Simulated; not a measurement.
## Al2O3 (R-3c): Al_i (8-fold void), q = +2

How does the lattice of Al2O3 (R-3c) respond to Al_i (8-fold void) at charge +2, and which states lie at the filling edge? The model is a cell of 80 host atoms with 1 Al put in.

Main program and level: unnamed code; plane-wave PAW DFT, PBEsol; relaxation and single points of a defect supercell at fixed charge in a uniform background.

## 1. Starting point

The cell holds 81 atoms: 33 Al and 48 O. Cell: a = 10.280 Å, b = 10.280 Å, c = 10.280 Å, α = 55.3°, β = 55.3°, γ = 55.3°. It derives from Al2O3 (space group R-3c). Nearest the centre at fractional (0.495, 0.496, 0.009): Al81 at 0.00 Å, Al63 at 1.93 Å, Al12 at 1.93 Å, O47 at 1.93 Å, O10 at 1.93 Å, O59 at 1.98 Å, O28 at 1.99 Å, O75 at 2.04 Å. The cell carries charge +2.

As a file:

```xyz
81
Lattice="4.7739 2.7562 8.6765 -4.7739 2.7562 8.6765 0.0000 -5.5124 8.6765" Properties=species:S:1:pos:R:3 pbc="T T T"
Al    0.0000    0.0000    8.4326
Al    0.0000    0.0000   11.0896
Al    0.0000    0.0000    1.9252
Al    0.0000    0.0000    4.5822
O     0.9268   -1.3781    5.4228
O     1.6569    0.1136    7.5920
O    -1.6569   -0.1136    5.4228
O     0.7301    1.4917    5.4228
O    -0.7301   -1.4917    7.5920
O    -0.9268    1.3781    7.5920
Al    0.0000   -2.7562   12.7708
Al    0.0000   -2.7562   15.4279
Al    0.0000   -2.7562    6.2634
Al    0.0000   -2.7562    8.9205
O     0.9268   -4.1343    9.7611
O     1.6569   -2.6426   11.9302
O    -1.6569   -2.8698    9.7611
O     0.7301   -1.2645    9.7611
O    -0.7301   -4.2479   11.9302
O    -0.9268   -1.3781   11.9302
Al   -2.3869    1.3781   12.7708
Al   -2.3869    1.3781   15.4279
Al   -2.3869    1.3781    6.2634
Al   -2.3869    1.3781    8.9205
O    -1.4601    0.0000    9.7611
O    -0.7301    1.4917   11.9302
O    -4.0438    1.2645    9.7611
O    -1.6569    2.8698    9.7611
O    -3.1170   -0.1136   11.9302
O    -3.3137    2.7562   11.9302
Al   -2.3869   -1.3781   17.1091
Al   -2.3869   -1.3781   19.7662
Al   -2.3869   -1.3781   10.6017
Al   -2.3869   -1.3781   13.2588
O    -1.4601   -2.7562   14.0994
O    -0.7301   -1.2645   16.2685
O    -4.0438   -1.4917   14.0994
O    -1.6569    0.1136   14.0994
O    -3.1170   -2.8698   16.2685
O    -3.3137    0.0000   16.2685
Al    2.3869    1.3781   12.7708
Al    2.3869    1.3781   15.4279
Al    2.3869    1.3781    6.2634
Al    2.3869    1.3781    8.9205
O     3.3137    0.0000    9.7611
O     4.0438    1.4917   11.9302
O     0.7301    1.2645    9.7611
O     3.1170    2.8698    9.7611
O     1.6569   -0.1136   11.9302
O     1.4601    2.7562   11.9302
Al    2.3869   -1.3781   17.1091
Al    2.3869   -1.3781   19.7662
Al    2.3869   -1.3781   10.6017
Al    2.3869   -1.3781   13.2588
O     3.3137   -2.7562   14.0994
O     4.0438   -1.2645   16.2685
O     0.7301   -1.4917   14.0994
O     3.1170    0.1136   14.0994
O     1.6569   -2.8698   16.2685
O     1.4601    0.0000   16.2685
Al    0.0000    2.7562   17.1091
Al    0.0000    2.7562   19.7662
Al    0.0000    2.7562   10.6017
Al    0.0000    2.7562   13.2588
O     0.9268    1.3781   14.0994
O     1.6569    2.8698   16.2685
O    -1.6569    2.6426   14.0994
O     0.7301    4.2479   14.0994
O    -0.7301    1.2645   16.2685
O    -0.9268    4.1343   16.2685
Al    0.0000    0.0000   21.4474
Al    0.0000    0.0000   24.1045
Al    0.0000    0.0000   14.9400
Al    0.0000    0.0000   17.5970
O     0.9268   -1.3781   18.4376
O     1.6569    0.1136   20.6068
O    -1.6569   -0.1136   18.4376
O     0.7301    1.4917   18.4376
O    -0.7301   -1.4917   20.6068
O    -0.9268    1.3781   20.6068
Al   -0.0052    2.6798    8.6765
```

The host's dielectric constants go in as inputs: (3.30, 3.30, 3.26) for the electrons alone, (9.72, 9.72, 11.81) with the ions, computed on the host (DFPT, PBEsol).

The cell's shortest repeat is 9.5 Å.

The run is spin-polarised, with the moment locked to 1 μB.

## 2. Relaxation, PBEsol

Each atom starts 0.05 Å or so off its site in a random direction. Forces are taken at the zone centre alone. The cell holds 2 electrons fewer than the neutral one, with a uniform background that keeps it neutral on the whole. The electron count is odd, so at least one spin is unpaired; this run locks the moment at 1 μB.

The input, qp2_M1.relax/input.yaml:

```yaml
crystal:
  lattice:
    - [2.38693371, 1.37809682, 4.33826903]
    - [-2.38693371, 1.37809682, 4.33826903]
    - [0.0, -2.75619364, 4.33826903]
  atoms:
    - { symbol: Al, position: [0.64792089, 0.64792089, 0.64792089] }
    - { symbol: Al, position: [0.85207911, 0.85207911, 0.85207911] }
    - { symbol: Al, position: [0.14792089, 0.14792089, 0.14792089] }
    - { symbol: Al, position: [0.35207911, 0.35207911, 0.35207911] }
    - { symbol: O, position: [0.44414023, 0.05585977, 0.75] }
    - { symbol: O, position: [0.94414023, 0.25, 0.55585977] }
    - { symbol: O, position: [0.05585977, 0.75, 0.44414023] }
    - { symbol: O, position: [0.75, 0.44414023, 0.05585977] }
    - { symbol: O, position: [0.25, 0.55585977, 0.94414023] }
    - { symbol: O, position: [0.55585977, 0.94414023, 0.25] }
  supercell: [2, 2, 2]
  defects:
    - { interstitial: { symbol: Al, position: [0.494839, 0.495925, 0.009237] } }
total_charge: 2
basis:
  ecutwfc: 420
  xc_grid: 2
hamiltonian:
  xc: pbesol
kpoints:
  mp_grid: { grid: [1, 1, 1] }
magnetization:
  spin_polarized: true
  initial_magnetization: 1
  spin_locking: { lock_magnetization: hard }
scf:
  occupations: { method: fixed }
  max_iter: 60
output:
  forces: true
  charged_corrections: { epsilon: [3.3, 3.3, 3.26], static_epsilon: [9.72, 9.72, 11.81] }
relax:
  f_tol: 0.02
  max_steps: 80
  random_displacement: { amplitude: 0.05, seed: 1818 }
checkpoint:
  write: "../qp2_M1.relax.run"
  compress: false
  write_wavefunctions: true
  write_every: 100000
```

Started as:

```
$ dft run input.yaml --threads 4 --pin off --max-ram 6594MiB --backend cpu --events-out ev --progress --plain --runs-dir out
```

Numbers of over 12 decimals in the logs are rounded to 6 here.

The log of the run:

```text
[... repeated set-up lines and file paths are left out, and long positions are rounded to six places ...]
Engine: dft, aarch64-unknown-linux-gnu
Pseudopotentials: kind: paw
Pseudopotential: Al, paw, valence charge 3, recommended cutoff 420 eV (normal), Al.paw
Pseudopotential: O, paw, valence charge 6, recommended cutoff 420 eV (normal), O.paw
Functional definition: PBEsol
  exchange = pbesol_x
  correlation = pbesol_c
Crystal: 81 atoms, lattice volume = 684.980 Å³
Basis set: ecut = 420 eV, 13367 PW (Γ), exchange–correlation on 144×144×144 points (8 copies of the dense FFT grid, shifted against one another)
Bands: 274, of which v1, the nominal top of the filled ones, is band 193 counted from 1 (192 counted from 0)
Symmetry: 1 space group operations
k-points: 1
Non-local potential: Al, projectors of the file, l = 0: 2, l = 1: 2, l = 2: 1
Non-local potential: O, projectors of the file, l = 0: 2, l = 1: 2, l = 2: 1
PAW form: soft (Blöchl's): semilocal exchange-correlation on the pseudo side does not see the compensation charge
PAW frozen core: Al, regenerated for the run's functional, and the local potential with it (the file was generated under x = pbe(κ = 0.804, μ = 0.219515), c = pbe(β = 0.066725))
PAW frozen core: O, regenerated for the run's functional, and the local potential with it (the file was generated under x = pbe(κ = 0.804, μ = 0.219515), c = pbe(β = 0.066725))
PAW one-centre angular grid: Al, 110 points (default); XC on 64 Gauss nodes
PAW one-centre angular grid: O, 110 points (default); XC on 64 Gauss nodes
Initial density: superposition of atomic densities (chi_scale 0.1, normalization cell, long waves kept (reshape's long-wave potential 0.23 eV rms))
Starting moments: Σ|m| = 1 μB on 81 of 81 sites
Initial wavefunctions: pseudopotential atomic-orbital guess
Functional: x = pbesol(κ = 0.804, μ = 0.123457), c = pbesol(β = 0.046)
SCF iter   1: F=—  HF=-44395.010412 eV  |F-HF|=—  |Δ(HF+E_count)|=         —  Δρ=6.26e-2 (↑6.23e-2 ↓6.26e-2)  dr2=1.03e2  dr2_m=1.32e-1  M=1.000 μB ∫|m|=1.006 μB  β_m=0.30  ethr=3.10e-3  ⟨swp⟩=5.0  Hψ=1690  notcnv=0  defer=158
preconditioner: auto → Resta (q_TF=auto, 2.478 Å⁻¹)  ε∞=3.3  [insulator: Δε(μ)=1.424 eV  Ē_g=18.354 eV  n_scr=174 (ndim 8)  ℏωp=27.8 eV  f_vac=0.000  ε∞_Penn≈3.3]
spin=Collinear: Resta preconditioning applied to the charge; magnetization (m = ρ↑ − ρ↓) channel mixes plain (no charge-response kernel on spin).
SCF iter   2: F=—  HF=-44370.837419 eV  |F-HF|=—  |Δ(HF+E_count)|=    2.42e1  Δρ=3.01e-2 (↑3.00e-2 ↓3.01e-2)  dr2=2.48e1  dr2_m=7.10e-2  M=1.000 μB ∫|m|=1.015 μB  β_m=0.43  ethr=3.10e-3  ⟨swp⟩=2.0  Hψ=938  notcnv=0  defer=155
SCF iter   3: F=—  HF=-44363.939758 eV  |F-HF|=—  |Δ(HF+E_count)|=    6.90e0  Δρ=1.33e-2 (↑1.32e-2 ↓1.33e-2)  dr2=2.40e0  dr2_m=1.25e-2  M=1.000 μB ∫|m|=1.065 μB  β_m=0.69  ethr=3.10e-3  ⟨swp⟩=2.0  Hψ=809  notcnv=0  defer=158
SCF iter   4: F=—  HF=-44363.467625 eV  |F-HF|=—  |Δ(HF+E_count)|=   4.72e-1  Δρ=1.18e-3 (↑1.18e-3 ↓1.03e-3)  dr2=2.29e-2  dr2_m=1.84e-4  M=1.000 μB ∫|m|=1.057 μB  β_m=0.77  ethr=6.23e-4  ⟨swp⟩=3.0  Hψ=677  notcnv=0  defer=159
SCF iter   5: F=—  HF=-44363.473409 eV  |F-HF|=—  |Δ(HF+E_count)|=   5.78e-3  Δρ=5.45e-4 (↑5.39e-4 ↓5.45e-4)  dr2=5.37e-3  dr2_m=1.78e-5  M=1.000 μB ∫|m|=1.051 μB  β_m=0.72  ethr=5.96e-6  ⟨swp⟩=3.0  Hψ=783  notcnv=0  defer=159
SCF iter   6: F=—  HF=-44363.473779 eV  |F-HF|=—  |Δ(HF+E_count)|=   3.70e-4  Δρ=1.84e-4 (↑1.84e-4 ↓1.81e-4)  dr2=6.68e-4  dr2_m=5.44e-6  M=1.000 μB ∫|m|=1.050 μB  β_m=0.78  ethr=1.39e-6  ⟨swp⟩=2.0  Hψ=934  notcnv=0  defer=159
SCF iter   7: F=—  HF=-44363.474038 eV  |F-HF|=—  |Δ(HF+E_count)|=   2.59e-4  Δρ=5.40e-5 (↑5.40e-5 ↓4.93e-5)  dr2=6.81e-5  dr2_m=5.79e-7  M=1.000 μB ∫|m|=1.050 μB  β_m=0.84  ethr=1.73e-7  ⟨swp⟩=2.0  Hψ=763  notcnv=0  defer=159
SCF iter   8: F=—  HF=-44363.474076 eV  |F-HF|=—  |Δ(HF+E_count)|=   3.87e-5  Δρ=4.58e-5 (↑4.58e-5 ↓3.64e-5)  dr2=3.76e-5  dr2_m=7.43e-7  M=1.000 μB ∫|m|=1.049 μB  β_m=0.69  ethr=2.60e-9  ⟨swp⟩=4.5  Hψ=1608  notcnv=0
SCF iter   9: F=-44363.474070 eV  HF=-44363.474071 eV  |F-HF|=1.14e-7  |Δ(HF+E_count)|=   5.84e-6  Δρ=6.93e-6 (↑6.93e-6 ↓6.13e-6)  dr2=8.23e-7  dr2_m=2.38e-8  M=1.000 μB ∫|m|=1.049 μB  ethr=2.60e-9  ⟨swp⟩=2.0  Hψ=1570  notcnv=0
SCF 1 converged in 9 iterations: F = -44363.474070 eV  dr2 = 8.23e-7
  greatest PAW one-centre occupation: 0.872 electrons in one spin orbital (limit 2), on the O atom at site 35 (counted from 0), in its partial waves of l = 0
relax step   1: F+E_penalty+E_count = -44363.47407044 eV  Δ(F+E_penalty+E_count) = +0.000e0 eV  max|allowed force component| = 1.380e1 eV/Å  Δτ_max = 0.0000 Å  (9 SCF iters, dr2 threshold 1.00e-5 eV, accepted)
[... the SCF cycles and remarks between the steps are left out from here to the last step ...]
relax step   2: F+E_penalty+E_count = -44368.88963827 eV  Δ(F+E_penalty+E_count) = -5.416e0 eV  max|allowed force component| = 6.709e0 eV/Å  Δτ_max = 0.1811 Å  (6 SCF iters, dr2 threshold 1.00e-4 eV, accepted)
relax step   3: F+E_penalty+E_count = -44371.90350740 eV  Δ(F+E_penalty+E_count) = -3.014e0 eV  max|allowed force component| = 1.113e0 eV/Å  Δτ_max = 0.2000 Å  (6 SCF iters, dr2 threshold 1.00e-4 eV, accepted)
relax step   4: F+E_penalty+E_count = -44371.86045823 eV  Δ(F+E_penalty+E_count) = +4.305e-2 eV  max|allowed force component| = 8.959e-1 eV/Å  Δτ_max = 0.1373 Å  (6 SCF iters, dr2 threshold 7.74e-5 eV, rejected (line search))
relax step   5: F+E_penalty+E_count = -44372.12549234 eV  Δ(F+E_penalty+E_count) = -2.220e-1 eV  max|allowed force component| = 8.427e-2 eV/Å  Δτ_max = 0.0687 Å  (8 SCF iters, accepted)
relax step   6: F+E_penalty+E_count = -44372.12704403 eV  Δ(F+E_penalty+E_count) = -1.552e-3 eV  max|allowed force component| = 1.034e-2 eV/Å  Δτ_max = 0.0045 Å  (5 SCF iters, dr2 threshold 4.44e-7 eV, accepted)
iter 1 solved again at ethr=4.18e-11 eV; its pass at ethr=3.10e-3 eV (dr2=1.61e-7 eV) is discarded
SCF iter   1: F=—  HF=-44372.127044 eV  |F-HF|=—  |Δ(HF+E_count)|=         —  Δρ=2.71e-6 (↑2.71e-6 ↓2.71e-6)  dr2=1.61e-7  dr2_m=1.05e-10  M=1.000 μB ∫|m|=1.026 μB  β_m=0.30  ethr=4.18e-11  ⟨swp⟩=1.0  Hψ=1246  notcnv=0  defer=153
SCF iter   2: F=-44372.127044 eV  HF=-44372.127044 eV  |F-HF|=1.50e-8  |Δ(HF+E_count)|=   3.33e-8  Δρ=1.06e-6 (↑1.04e-6 ↓1.06e-6)  dr2=2.96e-8  dr2_m=6.41e-11  M=1.000 μB ∫|m|=1.026 μB  ethr=2.60e-11  ⟨swp⟩=1.5  Hψ=1448  notcnv=0
SCF 7 converged in 2 iterations: F = -44372.127044 eV  dr2 = 2.96e-8
relax step   7: F+E_penalty+E_count = -44372.12704411 eV  Δ(F+E_penalty+E_count) = -8.086e-8 eV  max|allowed force component| = 1.031e-2 eV/Å  Δτ_max = 0.0000 Å  (2 SCF iters, accepted)
NSCF: frozen V_eff on 1 k-points
the band table was solved once a step of the walk had ended and its energy, with any forces and stress, was formed, with the checks that follow a solve (2847 applications of the Hamiltonian). They found nothing against the state; [...]
SCF converged after 2 iterations
Magnetization: 1.0000 μB (193.0000 up, 192.0000 down)
Absolute magnetization: 1.0270 μB (∫|ρ↑−ρ↓|, with the PAW one-centre terms)
Spin contamination: 0.0001 ħ² per cell (⟨S²⟩ above its minimum at these occupations)
Per-site moments (μB) at R_I (Å): [(0.00476103, 0.746264), (0.00416377, 0.755560), (0.00347979, 0.759477), [... 78 left out ...]
Free energy (F): -44372.127044 eV
Harris-Foulkes:  -44372.127044 eV  (|F-HF|=1.50e-8)
Internal energy: -44372.127044 eV  (E = F + TS)
E sigma→0 (E₀):  -44372.127044 eV
Fermi energy:    13.607565 (↑ 13.607565, ↓ 7.767443) eV
--- Per-component energies (eV) ---
  E_band       = 532.150368
  E_kinetic    = 9448.397928
  E_local      = -15784.415330  (includes V_loc(G=0)·N_el)
  E_nonlocal   = 2621.567149
  E_hartree    = 5836.557598
  E_xc         = -4877.860500
  E_vxc        = -5559.128015  (∫ρ·V_xc dr)
  E_paw        = -22348.424648  (= ΣΔE_a)
  E_vpaw       = -1867.508163  (= ΣTr[D̂ρ^β])
  E_aug_tail   = 0.120926  (compensation charges beyond the density's cutoff)
  E_ewald      = -19270.395573
  E_core_change = 2.325407  (= ΣΔE_core)
  E_smearing   = -0.000000  (= −TS)
  E_closure    = -0.000000  (closes the sum)
  E_deformation_potential = 37.889077  (in the stress; not in F)
  Σ components = -44372.127044   (vs F -44372.127044, Δ=0.00e0)
--- Forces (eV/Å), atoms counted from 1 ---
  atom   1  Al     0.00039475     0.00256408     0.00084743
  atom   2  Al    -0.00099842     0.00179849    -0.00284972
  [... 7 atoms left out ...]
  atom  10  O     -0.00317427    -0.00377419    -0.00025810
  [... 1 atom left out ...]
  atom  12  Al     0.00143528     0.00128511    -0.00738896
  [... 15 atoms left out ...]
  atom  28  O     -0.00544199    -0.00005856     0.00142093
  [... 7 atoms left out ...]
  atom  36  O     -0.00188325     0.00442509    -0.00054549
  [... 10 atoms left out ...]
  atom  47  O      0.00159450    -0.00475800     0.00011721
  [... 11 atoms left out ...]
  atom  59  O      0.00532533    -0.00078417    -0.00041925
  [... 3 atoms left out ...]
  atom  63  Al    -0.00007427    -0.00102137     0.01031426
  [... 11 atoms left out ...]
  atom  75  O      0.00314003     0.00396004     0.00046806
  [... 5 atoms left out ...]
  atom  81  Al    -0.00109968     0.00035297    -0.00198895
  max |Σ_I F_I| component: 3.78e-6 eV/Å
--- Charged-cell corrections in eV (Makov–Payne, q = +2.000 e, ε = [9.720, 9.720, 11.810]) ---
  F (periodic)     = -44372.127044  (uncorrected; the corrections below are reported, never added to it)
  E_corr1          = +0.909765  (monopole, q²α_M/2ε̄L, of the cell on which ε is isotropic)
  F Makov-Payne    = -44371.217280  (F + E_corr1; no measured alignment; for a localised charge, not one spread in a band: unchecked)
  no potential alignment in this run, which stands beside a crystal: run the host's input off dft write-host-input, and read the two finished runs by dft place-levels (neither reads a slab, a wire or a sheet, whose cell leaves a vacuum)
--- Band table (eV) ---
  k-point 0 ↑: bands = ["-11.6526", "-10.8193", "-10.5901", "-10.4475", [... 266 left out ...] "20.6199", "20.6199", "20.6768", "20.7057"]
  k-point 0 ↓: bands = ["-11.6326", "-10.8028", "-10.5718", "-10.4285", [... 266 left out ...] "20.6593", "20.6593", "20.7161", "20.7430"]
--- Relaxed structure (7 steps of the walk, 6 accepted, 0 SCFs on fresh bases) ---
  F+E_penalty+E_count = -44372.12704411 eV   max|allowed force component| = 1.031e-2 eV/Å
  atoms:
    - { symbol: Al, position: [0.318481, 0.317349, 0.332738] }
    - { symbol: Al, position: [0.424685, 0.426419, 0.428773] }
    [... 7 atoms left out ...]
    - { symbol: O, position: [0.296065, 0.463615, 0.115850] }
    [... 1 atom left out ...]
    - { symbol: Al, position: [0.410883, 0.410194, 0.911026] }
    [... 15 atoms left out ...]
    - { symbol: O, position: [0.384499, 0.703453, 0.035985] }
    [... 7 atoms left out ...]
    - { symbol: O, position: [0.464343, 0.615023, 0.796161] }
    [... 10 atoms left out ...]
    - { symbol: O, position: [0.535916, 0.383775, 0.204274] }
    [... 11 atoms left out ...]
    - { symbol: O, position: [0.615753, 0.295340, 0.964438] }
    [... 3 atoms left out ...]
    - { symbol: Al, position: [0.589343, 0.588620, 0.089408] }
    [... 11 atoms left out ...]
    - { symbol: O, position: [0.704185, 0.535182, 0.884588] }
    [... 5 atoms left out ...]
    - { symbol: Al, position: [0.500138, 0.499386, 0.000222] }
```

Elapsed: 61 s, on 4 threads of Arm Neoverse V2, shared host; peak memory 1.4 GiB.

The steps of the relaxation:

```
step  energy less that of the first step (eV)  largest force component (eV/Å)
   1                                   0.0000                         13.8050
   2                                  -5.4156                          6.7087
   3                                  -8.4294                          1.1128
   4                                  -8.3864                          0.8959
   5                                  -8.6514                          0.0843
   6                                  -8.6530                          0.0103
   7                                  -8.6530                          0.0103
```

Relaxation step 4 was tried and not accepted.

The atoms that moved most (Å, from the sites as typed, ahead of the random displacement, the mean shift of all atoms taken out):

```
atom      dx      dy      dz  length
Al12   0.000  -0.001  -0.397   0.397
Al63   0.000  -0.001   0.397   0.397
Al11   0.000  -0.001  -0.202   0.202
Al64   0.000  -0.001   0.202   0.202
 O36   0.007  -0.148   0.007   0.148
 O75  -0.124  -0.081  -0.007   0.148
 O28   0.131  -0.068  -0.007   0.147
 O59  -0.131   0.066   0.007   0.147
```

The largest force component ends at 0.0103 eV/Å, within the tolerance of 0.02 eV/Å. The energy fell by 8.65 eV, counted from the randomly displaced start.

Neighbours of Al81 at the end:

```
atom  distance (Å)
 O59         1.869
 O47         1.869
 O75         1.869
 O28         1.869
 O36         1.869
 O10         1.869
Al63         2.322
Al12         2.322
```

(Part 1 of 3 ends here.)

[Logs are printed without paths, hosts, clocks, repeated set-up lines and the standing remarks that a program may print on its own settings, such as how far it seeks lower states.]

[Hosts, paths, dates, database ids (printed as entryN), source tags and the programs' standing remarks are cut or masked in the printed files.]

[A defect's name tells the site on which it was built; relaxed atoms can leave that site.]

[For some hosts the program warned that the k-mesh of the response run may be too coarse for force constants and the static dielectric constant; such warnings are not shown here.]
